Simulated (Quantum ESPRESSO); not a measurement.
# The (100) face of bcc Li (8-atom slab): surface electronic structure, part 6 of 6

How far below the vacuum do the levels of the (100) face of bcc Li (8-atom slab) lie, and where along the normal do they sit?

Quantum ESPRESSO 7.5; DFT, PBEsol, plane waves, ultrasoft GBRV pseudopotentials, scalar-relativistic.

So far, work function, upper face (eV): step 5 (planar potential and vacuum level) 2.97.

### Step 7. Bands by layer (continued)

A(k,E), top over k along the path and E. Zero: Fermi level.

Ten even steps from '_' (0.00 eV⁻¹) to '@' (1.64 eV⁻¹), each cell a mean:
```
****##**----==**==............::**..__________..++####::..++
==--::--++++**::..--------------::%%@@@@@@%%@@%%--______====
..--++++==**----::____________________________________++....
**==::==**----__..----::..::::------______________..++--****
##++++==::::..--::____..::..____..==**..______..==++++====##
--++==::::..::....------::------::__--%%****####++**++##++--
__..--::..::__::::____......____::--..++**##**##**##**::____
______----..::....::----::----::....::::****##%%##::________
______..----::::::..____________::::::--------::____________
________..--::--__::--::--::--::__--::--..__________________
____________--------..______..--------..____________________
______________::----::------::----::________________________
________________..::==------==::..__________________________
______________________......________________________________
____________________________________________________________
____________________________________________________________
____________________________________________________________
____________________________________________________________
____________________________________________________________
____________________________________________________________
____________________________________________________________
____________________________________________________________
```
Columns: k along the path (Å⁻¹) from 0 to 3.06; rows upwards: E (eV) from -7.7 to 2.97.

A(k,E), middle over k along the path and E. Zero: Fermi level.

Values in eV⁻¹, 12 rows by 16 columns, each cell a mean:
```
1.35 1.18 0.80 0.82 0.67 0.29 0.23 0.28 0.51 0.15 0.16 0.13 0.16 0.22 0.23 1.07
0.84 0.80 0.91 0.76 0.26 0.12 0.08 0.08 0.38 0.49 0.04 0.03 0.03 0.08 0.84 0.85
1.28 1.27 0.79 0.28 0.27 0.23 0.24 0.24 0.26 0.76 0.52 0.15 0.62 1.07 0.96 1.09
0.66 0.70 0.49 0.31 0.25 0.24 0.26 0.26 0.24 0.33 1.35 1.50 1.34 1.54 1.49 0.76
0.02 0.32 0.67 0.50 0.41 0.26 0.25 0.25 0.37 0.48 0.78 1.64 1.57 0.66 0.05 0.02
0.01 0.01 0.39 0.70 0.44 0.51 0.45 0.49 0.44 0.58 0.60 0.06 0.03 0.02 0.01 0.01
0.01 0.01 0.01 0.30 0.79 0.72 0.57 0.63 0.83 0.50 0.03 0.01 0.01 0.01 0.01 0.01
0.00 0.00 0.01 0.01 0.03 0.30 0.60 0.47 0.06 0.01 0.01 0.01 0.01 0.00 0.00 0.00
0.00 0.00 0.00 0.00 0.01 0.01 0.01 0.01 0.01 0.00 0.00 0.00 0.00 0.00 0.00 0.00
0.00 0.00 0.00 0.00 0.00 0.00 0.00 0.00 0.00 0.00 0.00 0.00 0.00 0.00 0.00 0.00
0.00 0.00 0.00 0.00 0.00 0.00 0.00 0.00 0.00 0.00 0.00 0.00 0.00 0.00 0.00 0.00
0.00 0.00 0.00 0.00 0.00 0.00 0.00 0.00 0.00 0.00 0.00 0.00 0.00 0.00 0.00 0.00
```
Columns: k along the path (Å⁻¹) from 0 to 3.06; rows upwards: E (eV) from -7.7 to 2.97.

Peaks of A(k,E) at the labelled points: for each region the eleven nearest the zero at most, each over 6 % of that point's highest, and the highest may be left out; weight and spread sum the levels within three half widths or 0.3 eV, so near peaks share levels. Peaks of the spectral function, the first 40 of 54 rows:

| point | weight on | E (eV) | A (1/eV) | weight near the peak | rms spread of levels (eV) |
| --- | --- | --- | --- | --- | --- |
| M | total | 0.36 | 12.94 | 2 | 0 |
| M | total | 0.76 | 12.88 | 2 | 0 |
| M | total | 1.5 | 12.65 | 2 | 0 |
| M | total | 2.5 | 13.08 | 2 | 0 |
| M | top | 0.36 | 1.848 | 0.279 | 0 |
| M | top | 0.76 | 4.116 | 0.645 | 0 |
| M | top | 1.5 | 4.041 | 0.641 | 0 |
| M | top | 2.5 | 3.404 | 0.523 | 0 |
| M | middle | 0.36 | 7.647 | 1.195 | 0 |
| M | middle | 0.76 | 2.695 | 0.404 | 0 |
| M | middle | 1.5 | 4.428 | 0.7 | 0 |
| M | middle | 2.5 | 5.166 | 0.787 | 0 |
| Γ | total | -3.4 | 6.458 | 1 | 0 |
| Γ | total | -3.08 | 6.572 | 1 | 0 |
| Γ | total | -2.5 | 6.356 | 1 | 0 |
| Γ | total | -1.74 | 6.418 | 1 | 0 |
| Γ | total | -0.82 | 6.229 | 1 | 0 |
| Γ | total | 0.1 | 6.319 | 1 | 0 |
| Γ | total | 1.02 | 6.188 | 1 | 0 |
| Γ | total | 2.18 | 6.252 | 1 | 0 |
| Γ | total | 2.72 | 6.375 | 1 | 0 |
| Γ | top | -3.4 | 0.896 | 0.134 | 0 |
| Γ | top | -3.08 | 2.061 | 0.318 | 0 |
| Γ | top | -2.5 | 2.053 | 0.324 | 0 |
| Γ | top | -1.74 | 1.733 | 0.27 | 0 |
| Γ | top | -0.82 | 1.961 | 0.315 | 0 |
| Γ | top | 0.1 | 2.286 | 0.362 | 0 |
| Γ | top | 1.02 | 2.043 | 0.33 | 0 |
| Γ | top | 2.18 | 2.003 | 0.322 | 0 |
| Γ | top | 2.72 | 0.965 | 0.149 | 0 |
| Γ | middle | -3.4 | 3.706 | 0.585 | 0 |
| Γ | middle | -3.08 | 1.258 | 0.181 | 0 |
| Γ | middle | -2.5 | 2.136 | 0.337 | 0 |
| Γ | middle | -1.74 | 2.335 | 0.365 | 0 |
| Γ | middle | -0.82 | 1.343 | 0.215 | 0 |
| Γ | middle | 0.1 | 1.559 | 0.247 | 0 |
| Γ | middle | 1.02 | 1.413 | 0.228 | 0 |
| Γ | middle | 2.18 | 1.192 | 0.191 | 0 |
| Γ | middle | 2.72 | 0.544 | 0.084 | 0 |
| X | total | -1.06 | 13.07 | 4 | 0.148 |

States with weight above 0.08 nearest the zero at M of the zone, within the window kept, -3.4 to 3.0 eV (levels that the program groups as degenerate share a row):

| E (eV) | weight, total | weight, top | weight, middle |
| --- | --- | --- | --- |
| 0.36 | 2.00 | 0.28 | 1.20 |
| 0.77 | 2.00 | 0.65 | 0.40 |
| 1.51 | 2.00 | 0.64 | 0.70 |
| 2.50 | 2.00 | 0.52 | 0.79 |

States with weight above 0.08 nearest the zero at Γ of the zone, within the window kept, -3.4 to 3.0 eV (levels that the program groups as degenerate share a row):

| E (eV) | weight, total | weight, top | weight, middle |
| --- | --- | --- | --- |
| -3.41 | 1.00 | 0.13 | 0.58 |
| -3.08 | 1.00 | 0.32 | 0.18 |
| -2.51 | 1.00 | 0.32 | 0.34 |
| -1.74 | 1.00 | 0.27 | 0.36 |
| -0.83 | 1.00 | 0.32 | 0.21 |
| 0.09 | 1.00 | 0.36 | 0.25 |
| 1.03 | 1.00 | 0.33 | 0.23 |
| 2.17 | 1.00 | 0.32 | 0.19 |
| 2.73 | 1.00 | 0.15 | 0.08 |

States with weight above 0.08 nearest the zero at X of the zone, within the window kept, -3.4 to 3.0 eV (levels that the program groups as degenerate share a row):

| E (eV) | weight, total | weight, top | weight, middle |
| --- | --- | --- | --- |
| -1.06 | 2.00 | 0.28 | 1.20 |
| -0.77 | 2.00 | 0.61 | 0.44 |
| -0.27 | 2.00 | 0.57 | 0.82 |
| 0.21 | 2.00 | 0.60 | 0.64 |
| 2.28 | 2.00 | 0.89 | 0.11 |

### Step 8. Outcome

- work function: 2.97 eV
- states held at the top: 2.28 eV at X (44 % on each face)

The Fermi level of the (100) face of bcc Li (8-atom slab) lies 2.97 eV below the vacuum. 1 level of weight over 0.3 between −3.0 and 3.0 eV at the labelled points keeps to the outer layers (over 36 % in the top region, under 6 % in the middle), as surface states do (in so thin a slab a quantum-well level with a node in the middle can look the same); it lies at 2.28 eV (X), an empty state that only inverse or two-photon photoemission would see. Small or evenly spaced maxima in the DOS and spectra can be ripples of the k-mesh or the slab's few quantum-well levels. The slab's own atoms span 12.3 Å, so bulk bands appear as a few quantum-well levels, and states of the two faces can mix.

Measured cost of this study's runs, whether or not they are used above (PBEsol, Li, cutoff 544.2 eV), on shared hosts:

| program | run | atoms | k-mesh | hardware | wall time |
| --- | --- | --- | --- | --- | --- |
| Quantum ESPRESSO's pw.x | SCF | 1 | 16×16×16 | 4 MPI ranks of Arm Neoverse V1 | 4.6 s |
| Quantum ESPRESSO's projwfc.x | projections | 1 | 16×16×16 | 4 MPI ranks of Arm Neoverse V1 | 0.88 s |
| Quantum ESPRESSO's pw.x | relaxation of atoms | 8 | 8×8×1 | 4 MPI ranks of Arm Neoverse V1 | 2.2 min |
| Quantum ESPRESSO's pw.x | SCF | 8 | 10×10×1 | 4 MPI ranks of Arm Neoverse V1 | 42 s |
| Quantum ESPRESSO's pp.x and average.x | post-processing | 8 | 10×10×1 | 1 thread of Arm Neoverse V1 | 1.5 s |
| Quantum ESPRESSO's projwfc.x | projections | 8 | 10×10×1 | 4 MPI ranks of Arm Neoverse V1 | 1.2 s |
| Quantum ESPRESSO's pw.x | bands at fixed density | 8 | – | 4 MPI ranks of Arm Neoverse V1 | 60 s |

Each time is that of one step. Some steps read the files of earlier runs, which need not all be listed here.

[Logs are printed without paths, hosts, clocks, repeated set-up lines and the standing remarks that a program may print on its own settings, such as how far it seeks lower states.]

[Hosts, paths, dates, database ids (printed as entryN), source tags and the programs' standing remarks are cut or masked in the printed files.]

[Maps of the electrostatic potential energy from the unnamed code leave out the sawtooth potential of an applied field or a dipole correction, so their vacuum need not be flat; work functions include it.]
